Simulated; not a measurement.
## AlCl3 (C2/m): the host for defect calculations

Aim: the runs on the perfect crystal AlCl3 (C2/m) that a defect calculation needs first.

Program: an electronic-structure code. Level of theory: plane-wave PAW DFT, PBEsol; single point of the host's primitive cell on a dense mesh, in the first sound run; inputs show where later runs differ. Results are calculated unless marked as measured.

## (1) The structure

Symmetry: C2/m, No. 12, monoclinic system. Conventional cell: a = 5.934 Å, b = 10.276 Å, c = 6.578 Å, α = 90.00°, β = 106.81°, γ = 90.00°. Nearest to Al lie 6 Cl at 2.32 Å. Cl has 2 Al at 2.32 Å nearest. Nearest to Cl lie 2 Al at 2.32 Å. Farther neighbours and most contacts between anions are not listed.

## (2) Primitive cell on a dense mesh

A dense mesh gives the host's converged energy, against which the supercell's sampling is tested.

Input file dense/input.yaml:

```yaml
crystal:
  lattice:
    - [2.9668303453, -5.138118426, 0.0017750946]
    - [2.9668303453, 5.138118426, 0.0017750946]
    - [-1.9059097029, 0.0, 6.2958800045]
  atoms:
    - { symbol: Al, position: [0.8333672642, 0.1666327358, 0.0] }
    - { symbol: Al, position: [0.1666327358, 0.8333672642, 0.0] }
    - { symbol: Cl, position: [0.7917932943, 0.7917932943, 0.7889144633] }
    - { symbol: Cl, position: [0.2082067057, 0.2082067057, 0.2110855367] }
    - { symbol: Cl, position: [0.5676065227, 0.9269155409, 0.2109090218] }
    - { symbol: Cl, position: [0.0730844591, 0.4323934773, 0.7890909782] }
    - { symbol: Cl, position: [0.4323934773, 0.0730844591, 0.7890909782] }
    - { symbol: Cl, position: [0.9269155409, 0.5676065227, 0.2109090218] }
basis:
  ecutwfc: 420
  xc_grid: 2
hamiltonian:
  xc: pbesol
kpoints:
  mp_grid: { grid: [6, 6, 5] }
scf:
  occupations: { method: fermi_dirac, width: 0.01 }
  max_iter: 80
```

Launch:

```sh
$ dft run input.yaml --threads 4 --pin off --max-ram 7536MiB --backend cpu --events-out ev --progress --plain --runs-dir out
```

Numbers of over 12 decimals in the logs are rounded to 6 here.

Log:

```text
Engine: dft, x86_64-unknown-linux-gnu
Pseudopotentials: kind: paw
Pseudopotential: Al, paw, valence charge 3, recommended cutoff 420 eV (normal), Al.paw
Pseudopotential: Cl, paw, valence charge 7, recommended cutoff 420 eV (normal), Cl.paw
Functional definition: PBEsol
  exchange = pbesol_x
  correlation = pbesol_c
Crystal: 8 atoms, lattice volume = 191.983 Å³
Basis set: ecut = 420 eV, 3733 PW (Γ), exchange–correlation on 80×80×90 points (8 copies of the dense FFT grid, shifted against one another)
Bands: 32, of which v1, the nominal top of the filled ones, is band 24 counted from 1 (23 counted from 0)
Symmetry: 4 space group operations
Space group: C2/m (ITA 12), of the structure as read, at distance tolerance 5.8e-5 Å
k-points: 55 of 180
Non-local potential: Al, projectors of the file, l = 0: 2, l = 1: 2, l = 2: 1
Non-local potential: Cl, projectors of the file, l = 0: 2, l = 1: 2, l = 2: 2
PAW form: soft (Blöchl's): semilocal exchange-correlation on the pseudo side does not see the compensation charge
PAW frozen core: Al, regenerated for the run's functional, and the local potential with it (the file was generated under x = pbe(κ = 0.804, μ = 0.219515), c = pbe(β = 0.066725))
PAW frozen core: Cl, regenerated for the run's functional, and the local potential with it (the file was generated under x = pbe(κ = 0.804, μ = 0.219515), c = pbe(β = 0.066725))
PAW one-centre angular grid: Al, 110 points (default); XC on 64 Gauss nodes
PAW one-centre angular grid: Cl, 110 points (default); XC on 64 Gauss nodes
Initial density: superposition of atomic densities (neutral atoms: chi_scale 0, normalization atom), corrected by the library's trained network
Initial wavefunctions: pseudopotential atomic-orbital guess
Functional: x = pbesol(κ = 0.804, μ = 0.123457), c = pbesol(β = 0.046)
SCF iter   1: F=—  HF=-7426.272843 eV  |F-HF|=—  |Δ(HF+E_count)|=         —  Δρ=3.82e-3  dr2=3.89e-2  ethr=1.77e-3  ⟨swp⟩=9.5  Hψ=10379  notcnv=0
preconditioner: auto → Resta (q_TF=auto, 2.165 Å⁻¹)  ε∞=3.2  [insulator: Δε(μ)=5.271 eV  Ē_g=12.416 eV  σ=0.010 eV  W_gap=1.00  n_scr=32 (ndim 8)  ℏωp=18.6 eV  f_vac=0.102  D(μ)=0.00/eV (n_scr^D=0)  ε∞_Penn≈3.2]
SCF iter   2: F=—  HF=-7426.263970 eV  |F-HF|=—  |Δ(HF+E_count)|=   8.87e-3  Δρ=1.61e-3  dr2=5.99e-3  ethr=8.10e-5  ⟨swp⟩=3.3  Hψ=3778  notcnv=0  defer=143
SCF iter   3: F=—  HF=-7426.263286 eV  |F-HF|=—  |Δ(HF+E_count)|=   6.85e-4  Δρ=4.10e-4  dr2=2.85e-4  ethr=1.25e-5  ⟨swp⟩=2.9  Hψ=2942  notcnv=0  defer=88
automatic band count: iteration 3 solves 31 bands in place of 32: the levels show a gap, and the empty bands left out lie too high to hold charge; the band table lists the bands solved (type scf.n_extra_bands for more)
SCF iter   4: F=—  HF=-7426.263354 eV  |F-HF|=—  |Δ(HF+E_count)|=   6.88e-5  Δρ=1.52e-4  dr2=9.08e-5  ethr=5.95e-7  ⟨swp⟩=2.0  Hψ=2802  notcnv=0  defer=88
SCF iter   5: F=—  HF=-7426.263420 eV  |F-HF|=—  |Δ(HF+E_count)|=   6.52e-5  Δρ=3.89e-5  dr2=6.73e-6  ethr=1.89e-7  ⟨swp⟩=2.0  Hψ=2479  notcnv=0  defer=88
SCF iter   6: F=—  HF=-7426.263422 eV  |F-HF|=—  |Δ(HF+E_count)|=   2.08e-6  Δρ=9.40e-6  dr2=3.07e-7  ethr=1.40e-8  ⟨swp⟩=2.0  Hψ=2562  notcnv=0  defer=88
SCF iter   7: F=-7426.263422 eV  HF=-7426.263422 eV  |F-HF|=3.14e-9  |Δ(HF+E_count)|=   2.25e-7  Δρ=2.54e-6  dr2=2.55e-8  ethr=4.00e-10  ⟨swp⟩=2.0  Hψ=3245  notcnv=0
SCF 1 converged in 7 iterations: F = -7426.263422 eV  dr2 = 2.55e-8
  greatest PAW one-centre occupation: 0.907 electrons in one spin orbital (limit 2), on the Cl atom at site 7 (counted from 0), in its partial waves of l = 0
SCF converged after 7 iterations
Free energy (F): -7426.263422 eV
Harris-Foulkes:  -7426.263422 eV  (|F-HF|=3.14e-9)
Internal energy: -7426.263422 eV  (E = F + TS)
E sigma→0 (E₀):  -7426.263422 eV
Fermi energy:    3.910744 eV
--- Per-component energies (eV) ---
  E_band       = -171.677966
  E_kinetic    = 1017.363516
  E_local      = -1793.726406  (includes V_loc(G=0)·N_el)
  E_nonlocal   = 191.667219
  E_hartree    = 595.710425
  E_xc         = -715.876050
  E_vxc        = -788.375172  (∫ρ·V_xc dr)
  E_paw        = -4759.324801  (= ΣΔE_a)
  E_vpaw       = 9.972896  (= ΣTr[D̂ρ^β])
  E_aug_tail   = 0.000560  (compensation charges beyond the density's cutoff)
  E_ewald      = -1962.586757
  E_core_change = 0.508871  (= ΣΔE_core)
  E_smearing   = -0.000000  (= −TS)
  E_closure    = -0.000000  (closes the sum)
  Σ components = -7426.263422   (vs F -7426.263422, Δ=0.00e0)
```

The job ended after 2.4 s (4 threads of Intel Xeon Platinum 8488C (Sapphire Rapids), shared host; peak memory 0.67 GiB; 8.9 s of CPU time).

## (3) Self-consistent run

This step: plane-wave PAW DFT, PBEsol; single point of the defect-free supercell, a test of its k-points.

System of this step: AlCl3 (C2/m). The cell holds 96 atoms: 24 Al and 72 Cl. Cell: a = 15.698 Å, b = 11.866 Å, c = 13.156 Å, α = 81.7°, β = 102.6°, γ = 79.1°.

Input file pristine.sampling/input.yaml:

```yaml
crystal:
  lattice:
    - [11.8673213811, 10.2762368521, 0.0071003784]
    - [-5.9336606905, 10.2762368521, -0.0035501892]
    - [-3.8118194059, 0.0, 12.5917600091]
  atoms:
    - { symbol: Al, position: [0.0555442453, 0.1110884905, 0.0] }
    - { symbol: Al, position: [0.0555442453, 0.6110884905, 0.0] }
    - { symbol: Al, position: [0.3888775786, 0.2777551572, 0.0] }
    - { symbol: Al, position: [0.3888775786, 0.7777551572, 0.0] }
    - { symbol: Al, position: [0.7222109119, 0.4444218239, 0.0] }
    - { symbol: Al, position: [0.7222109119, 0.9444218239, 0.0] }
    - { symbol: Al, position: [0.2777890881, 0.0555781761, 0.0] }
    - { symbol: Al, position: [0.2777890881, 0.5555781761, 0.0] }
    - { symbol: Al, position: [0.6111224214, 0.2222448428, 0.0] }
    - { symbol: Al, position: [0.6111224214, 0.7222448428, 0.0] }
    - { symbol: Al, position: [0.9444557547, 0.3889115095, 0.0] }
    - { symbol: Al, position: [0.9444557547, 0.8889115095, 0.0] }
    - { symbol: Cl, position: [0.2639310981, 0.2360689019, 0.3944572316] }
    - { symbol: Cl, position: [0.2639310981, 0.7360689019, 0.3944572316] }
    - { symbol: Cl, position: [0.5972644314, 0.4027355686, 0.3944572316] }
    - { symbol: Cl, position: [0.5972644314, 0.9027355686, 0.3944572316] }
    - { symbol: Cl, position: [0.9305977647, 0.0694022353, 0.3944572316] }
    - { symbol: Cl, position: [0.9305977647, 0.5694022353, 0.3944572316] }
    - { symbol: Cl, position: [0.0694022353, 0.4305977647, 0.1055427684] }
    - { symbol: Cl, position: [0.0694022353, 0.9305977647, 0.1055427684] }
    - { symbol: Cl, position: [0.4027355686, 0.0972644314, 0.1055427684] }
    - { symbol: Cl, position: [0.4027355686, 0.5972644314, 0.1055427684] }
    - { symbol: Cl, position: [0.7360689019, 0.2639310981, 0.1055427684] }
    - { symbol: Cl, position: [0.7360689019, 0.7639310981, 0.1055427684] }
    - { symbol: Cl, position: [0.308971847, 0.3706826621, 0.1054545109] }
    - { symbol: Cl, position: [0.308971847, 0.8706826621, 0.1054545109] }
    - { symbol: Cl, position: [0.6423051803, 0.0373493288, 0.1054545109] }
    - { symbol: Cl, position: [0.6423051803, 0.5373493288, 0.1054545109] }
    - { symbol: Cl, position: [0.9756385137, 0.2040159954, 0.1054545109] }
    - { symbol: Cl, position: [0.9756385137, 0.7040159954, 0.1054545109] }
[... 60 atom lines left out ...]
    - { symbol: Cl, position: [0.1892021742, 0.1311433167, 0.6054545109] }
    - { symbol: Cl, position: [0.1892021742, 0.6311433167, 0.6054545109] }
    - { symbol: Cl, position: [0.5225355076, 0.2978099833, 0.6054545109] }
    - { symbol: Cl, position: [0.5225355076, 0.7978099833, 0.6054545109] }
    - { symbol: Cl, position: [0.8558688409, 0.46447665, 0.6054545109] }
    - { symbol: Cl, position: [0.8558688409, 0.96447665, 0.6054545109] }
basis:
  ecutwfc: 420
  xc_grid: 2
hamiltonian:
  xc: pbesol
kpoints:
  mp_grid: { grid: [1, 1, 1] }
scf:
  occupations: { method: fermi_dirac, width: 0.01 }
  max_iter: 80
```

Log:

```text
[...]
Crystal: 96 atoms, lattice volume = 2303.791 Å³
Basis set: ecut = 420 eV, 45039 PW (Γ), exchange–correlation on 216×160×180 points (8 copies of the dense FFT grid, shifted against one another)
Bands: 384, of which v1, the nominal top of the filled ones, is band 288 counted from 1 (287 counted from 0)
Symmetry: 24 space group operations
[...]
k-points: 1
[...]
SCF iter   1: F=—  HF=-89115.158496 eV  |F-HF|=—  |Δ(HF+E_count)|=         —  Δρ=3.86e-3  dr2=4.90e-1  ethr=1.77e-3  ⟨swp⟩=7.0  Hψ=1791  notcnv=0  defer=49
[...]
SCF iter   7: F=-89115.042085 eV  HF=-89115.042085 eV  |F-HF|=9.99e-8  |Δ(HF+E_count)|=   1.70e-6  Δρ=1.68e-6  dr2=1.04e-7  ethr=1.74e-10  ⟨swp⟩=3.0  Hψ=695  notcnv=0
SCF 1 converged in 7 iterations: F = -89115.042085 eV  dr2 = 1.04e-7
[...]
SCF converged after 7 iterations
Free energy (F): -89115.042085 eV
[...]
Internal energy: -89115.042085 eV  (E = F + TS)
E sigma→0 (E₀):  -89115.042085 eV
Fermi energy:    3.924025 eV
[...]
```

Wall time 8.6 s (4 threads); peak memory 2.5 GiB; 32 s of CPU time.

Numbers from this step:

| Property | Result |
| --- | --- |
| energy over dense mesh | 0.001239 eV/atom |

## (4) Defect free supercell relaxed from its symmetric sites

This cell, the one that will hold the defects, is built from the relaxed host. Its coarser k-points can move the atoms a little, so it is relaxed from the symmetric sites, as the reference for the test of stability.

This step: plane-wave PAW DFT, PBEsol; relaxation of the defect-free supercell from its symmetric sites.

pristine.symmetric/input.yaml, as its differences from pristine.sampling/input.yaml of step 3:

```diff
@@ -53 +53,12 @@
   max_iter: 80
+output:
+  forces: true
+relax:
+  f_tol: 0.01
+  max_steps: 60
+  escape_saddle: false
+checkpoint:
+  write: "../pristine.symmetric.run"
+  compress: false
+  write_wavefunctions: false
+  write_every: 100000
```

Log:

```text
[... repeated set-up lines and file paths are left out, and long positions are rounded to six places ...]
[...]
Crystal: 96 atoms, lattice volume = 2303.791 Å³
Basis set: ecut = 420 eV, 45039 PW (Γ), exchange–correlation on 216×160×180 points (8 copies of the dense FFT grid, shifted against one another)
Bands: 384, of which v1, the nominal top of the filled ones, is band 288 counted from 1 (287 counted from 0)
Symmetry: 24 space group operations
[...]
k-points: 1
[...]
SCF iter   1: F=—  HF=-89115.158496 eV  |F-HF|=—  |Δ(HF+E_count)|=         —  Δρ=3.86e-3  dr2=4.90e-1  ethr=1.77e-3  ⟨swp⟩=7.0  Hψ=1791  notcnv=0  defer=49
[...]
SCF iter   7: F=-89115.042085 eV  HF=-89115.042085 eV  |F-HF|=1.15e-7  |Δ(HF+E_count)|=   1.66e-6  Δρ=1.59e-6  dr2=8.45e-8  ethr=4.34e-10  ⟨swp⟩=3.0  Hψ=963  notcnv=0
SCF 1 converged in 7 iterations: F = -89115.042085 eV  dr2 = 8.45e-8
[...]
relax step   1: F+E_penalty+E_count = -89115.04208518 eV  Δ(F+E_penalty+E_count) = +0.000e0 eV  max|allowed force component| = 3.415e-3 eV/Å  Δτ_max = 0.0000 Å  (7 SCF iters, dr2 threshold 2.50e-6 eV, accepted)
[...]
iter 1 solved again at ethr=1.60e-11 eV; its pass at ethr=3.10e-3 eV (dr2=9.19e-8 eV) is discarded
[...]
SCF iter   3: F=-89115.042085 eV  HF=-89115.042085 eV  |F-HF|=1.32e-8  |Δ(HF+E_count)|=   5.75e-8  Δρ=3.95e-7  dr2=8.20e-9  ethr=6.11e-12  ⟨swp⟩=2.0  Hψ=877  notcnv=0
SCF 2 converged in 3 iterations: F = -89115.042085 eV  dr2 = 8.20e-9
relax step   2: F+E_penalty+E_count = -89115.04208520 eV  Δ(F+E_penalty+E_count) = -2.256e-8 eV  max|allowed force component| = 3.417e-3 eV/Å  Δτ_max = 0.0000 Å  (3 SCF iters, accepted)
SCF converged after 3 iterations
Free energy (F): -89115.042085 eV
[...]
Internal energy: -89115.042085 eV  (E = F + TS)
E sigma→0 (E₀):  -89115.042085 eV
Fermi energy:    3.924041 eV
[...]
--- Forces (eV/Å), atoms counted from 1 ---
  atom   1  Al     0.00089748     0.00066566    -0.00007285
  atom   2  Al     0.00089748     0.00066566    -0.00007285
  atom   3  Al     0.00089748     0.00066566    -0.00007285
  atom   4  Al     0.00089748     0.00066566    -0.00007285
  atom   5  Al     0.00089748     0.00066566    -0.00007285
  atom   6  Al     0.00089748     0.00066566    -0.00007285
  atom   7  Al    -0.00089748    -0.00066566     0.00007285
  atom   8  Al    -0.00089748    -0.00066566     0.00007285
  atom   9  Al    -0.00089748    -0.00066566     0.00007285
  atom  10  Al    -0.00089748    -0.00066566     0.00007285
  atom  11  Al    -0.00089748    -0.00066566     0.00007285
  atom  12  Al    -0.00089748    -0.00066566     0.00007285
  atom  13  Cl     0.00035344     0.00263427    -0.00097957
  atom  14  Cl     0.00035344     0.00263427    -0.00097957
  atom  15  Cl     0.00035344     0.00263427    -0.00097957
  atom  16  Cl     0.00035344     0.00263427    -0.00097957
  atom  17  Cl     0.00035344     0.00263427    -0.00097957
  atom  18  Cl     0.00035344     0.00263427    -0.00097957
  atom  19  Cl    -0.00035344    -0.00263427     0.00097957
  atom  20  Cl    -0.00035344    -0.00263427     0.00097957
  atom  21  Cl    -0.00035344    -0.00263427     0.00097957
  atom  22  Cl    -0.00035344    -0.00263427     0.00097957
  atom  23  Cl    -0.00035344    -0.00263427     0.00097957
  atom  24  Cl    -0.00035344    -0.00263427     0.00097957
  atom  25  Cl     0.00114461     0.00078965    -0.00072790
  atom  26  Cl     0.00114461     0.00078965    -0.00072790
  atom  27  Cl     0.00114461     0.00078965    -0.00072790
  atom  28  Cl     0.00114461     0.00078965    -0.00072790
  atom  29  Cl     0.00114461     0.00078965    -0.00072790
  atom  30  Cl     0.00114461     0.00078965    -0.00072790
  atom  31  Cl     0.00039645     0.00182960     0.00341660
  atom  32  Cl     0.00039645     0.00182960     0.00341660
  atom  33  Cl     0.00039645     0.00182960     0.00341660
  atom  34  Cl     0.00039645     0.00182960     0.00341660
  atom  35  Cl     0.00039645     0.00182960     0.00341660
  atom  36  Cl     0.00039645     0.00182960     0.00341660
  atom  37  Cl    -0.00114461    -0.00078965     0.00072790
  atom  38  Cl    -0.00114461    -0.00078965     0.00072790
  atom  39  Cl    -0.00114461    -0.00078965     0.00072790
  atom  40  Cl    -0.00114461    -0.00078965     0.00072790
[...]
atom  85  Cl    -0.00114461    -0.00078965     0.00072790
  atom  86  Cl    -0.00114461    -0.00078965     0.00072790
  atom  87  Cl    -0.00114461    -0.00078965     0.00072790
  atom  88  Cl    -0.00114461    -0.00078965     0.00072790
  atom  89  Cl    -0.00114461    -0.00078965     0.00072790
  atom  90  Cl    -0.00114461    -0.00078965     0.00072790
  atom  91  Cl    -0.00039645    -0.00182960    -0.00341660
  atom  92  Cl    -0.00039645    -0.00182960    -0.00341660
  atom  93  Cl    -0.00039645    -0.00182960    -0.00341660
  atom  94  Cl    -0.00039645    -0.00182960    -0.00341660
  atom  95  Cl    -0.00039645    -0.00182960    -0.00341660
  atom  96  Cl    -0.00039645    -0.00182960    -0.00341660
  max |Σ_I F_I| component: 1.39e-17 eV/Å
--- Relaxed structure (2 steps of the walk, 2 accepted, 0 SCFs on fresh bases) ---
  F+E_penalty+E_count = -89115.04208520 eV   max|allowed force component| = 3.417e-3 eV/Å
  atoms:
    - { symbol: Al, position: [0.055544, 0.111088, 0] }
    - { symbol: Al, position: [0.055544, 0.611088, 0.0] }
    - { symbol: Al, position: [0.388878, 0.277755, 0] }
    - { symbol: Al, position: [0.388878, 0.777755, 0] }
    - { symbol: Al, position: [0.722211, 0.444422, 0] }
    - { symbol: Al, position: [0.722211, 0.944422, 0] }
    - { symbol: Al, position: [0.277789, 0.055578, 0.0] }
    - { symbol: Al, position: [0.277789, 0.555578, 0] }
    - { symbol: Al, position: [0.6111224214, 0.222245, 0.0] }
    - { symbol: Al, position: [0.6111224214, 0.7222448428, 0.0] }
    - { symbol: Al, position: [0.944456, 0.388912, 0.0] }
    - { symbol: Al, position: [0.944456, 0.888912, 0] }
    - { symbol: Cl, position: [0.263931, 0.236069, 0.394457] }
    - { symbol: Cl, position: [0.263931, 0.736069, 0.394457] }
    - { symbol: Cl, position: [0.597264, 0.402736, 0.3944572316] }
    - { symbol: Cl, position: [0.597264, 0.902736, 0.394457] }
    - { symbol: Cl, position: [0.930598, 0.069402, 0.3944572316] }
    - { symbol: Cl, position: [0.930598, 0.569402, 0.3944572316] }
    - { symbol: Cl, position: [0.069402, 0.430598, 0.1055427684] }
    - { symbol: Cl, position: [0.069402, 0.930598, 0.105543] }
    - { symbol: Cl, position: [0.402736, 0.097264, 0.1055427684] }
    - { symbol: Cl, position: [0.402736, 0.5972644314, 0.105543] }
    - { symbol: Cl, position: [0.736069, 0.263931, 0.105543] }
    - { symbol: Cl, position: [0.736069, 0.763931, 0.1055427684] }
    - { symbol: Cl, position: [0.308972, 0.370683, 0.1054545109] }
    - { symbol: Cl, position: [0.308972, 0.870683, 0.105455] }
    - { symbol: Cl, position: [0.642305, 0.037349, 0.1054545109] }
    - { symbol: Cl, position: [0.642305, 0.537349, 0.1054545109] }
    - { symbol: Cl, position: [0.975639, 0.204016, 0.1054545109] }
    - { symbol: Cl, position: [0.975639, 0.704016, 0.1054545109] }
    - { symbol: Cl, position: [0.1441311591, 0.035523, 0.394545] }
    - { symbol: Cl, position: [0.144131, 0.53552335, 0.3945454891] }
    - { symbol: Cl, position: [0.477464, 0.202190, 0.394545] }
    - { symbol: Cl, position: [0.477464, 0.702190, 0.394545] }
    - { symbol: Cl, position: [0.810798, 0.368857, 0.394545] }
    - { symbol: Cl, position: [0.810798, 0.868857, 0.394545] }
    - { symbol: Cl, position: [0.024361, 0.295984, 0.3945454891] }
    - { symbol: Cl, position: [0.024361, 0.795984, 0.394545] }
    - { symbol: Cl, position: [0.357695, 0.462651, 0.394545] }
    - { symbol: Cl, position: [0.357695, 0.962651, 0.3945454891] }
    - { symbol: Cl, position: [0.691028, 0.129317, 0.394545] }
    - { symbol: Cl, position: [0.691028, 0.6293173379, 0.394545] }
    - { symbol: Cl, position: [0.189202, 0.131143, 0.105455] }
    - { symbol: Cl, position: [0.189202, 0.631143, 0.1054545109] }
    - { symbol: Cl, position: [0.522536, 0.297810, 0.1054545109] }
    - { symbol: Cl, position: [0.522536, 0.797810, 0.105455] }
    - { symbol: Cl, position: [0.8558688409, 0.464477, 0.1054545109] }
    - { symbol: Cl, position: [0.8558688409, 0.96447665, 0.1054545109] }
    - { symbol: Al, position: [0.055544, 0.111088, 0.500000] }
    - { symbol: Al, position: [0.055544, 0.611088, 0.5] }
    - { symbol: Al, position: [0.388878, 0.277755, 0.500000] }
    - { symbol: Al, position: [0.388878, 0.777755, 0.500000] }
    - { symbol: Al, position: [0.722211, 0.444422, 0.5] }
    - { symbol: Al, position: [0.722211, 0.944422, 0.500000] }
    - { symbol: Al, position: [0.277789, 0.055578, 0.500000] }
    - { symbol: Al, position: [0.277789, 0.555578, 0.500000] }
    - { symbol: Al, position: [0.611122, 0.222245, 0.5] }
    - { symbol: Al, position: [0.6111224214, 0.722245, 0.500000] }
    - { symbol: Al, position: [0.944456, 0.388912, 0.5] }
    - { symbol: Al, position: [0.944456, 0.888912, 0.5] }
    - { symbol: Cl, position: [0.263931, 0.236069, 0.8944572316] }
    - { symbol: Cl, position: [0.263931, 0.736069, 0.894457] }
    - { symbol: Cl, position: [0.5972644314, 0.402736, 0.894457] }
    - { symbol: Cl, position: [0.597264, 0.902736, 0.8944572316] }
[...]
- { symbol: Cl, position: [0.024361, 0.295984, 0.8945454891] }
    - { symbol: Cl, position: [0.024361, 0.795984, 0.8945454891] }
    - { symbol: Cl, position: [0.357695, 0.462651, 0.894545] }
    - { symbol: Cl, position: [0.357695, 0.962651, 0.8945454891] }
    - { symbol: Cl, position: [0.691028153, 0.129317, 0.894545] }
    - { symbol: Cl, position: [0.691028153, 0.629317, 0.894545] }
    - { symbol: Cl, position: [0.189202, 0.131143, 0.6054545109] }
    - { symbol: Cl, position: [0.189202, 0.631143, 0.605455] }
    - { symbol: Cl, position: [0.522536, 0.297810, 0.6054545109] }
    - { symbol: Cl, position: [0.522536, 0.797810, 0.6054545109] }
    - { symbol: Cl, position: [0.855869, 0.464477, 0.6054545109] }
    - { symbol: Cl, position: [0.855869, 0.964477, 0.6054545109] }
```

It took 17 s on 4 threads; peak memory 2.6 GiB.

Hardly anything moved in the relaxation; the energy changed by under 0.2 meV an atom.

(Part 1 of 2 ends here.)

[Logs are printed without paths, hosts, clocks, repeated set-up lines and the standing remarks that a program may print on its own settings, such as how far it seeks lower states.]

[Hosts, paths, dates, database ids (printed as entryN), source tags and the programs' standing remarks are cut or masked in the printed files.]

[Runs of the host that timed out are not shown.]

[For some hosts the program warned that the k-mesh of the response run may be too coarse for force constants and the static dielectric constant; such warnings are not always shown.]
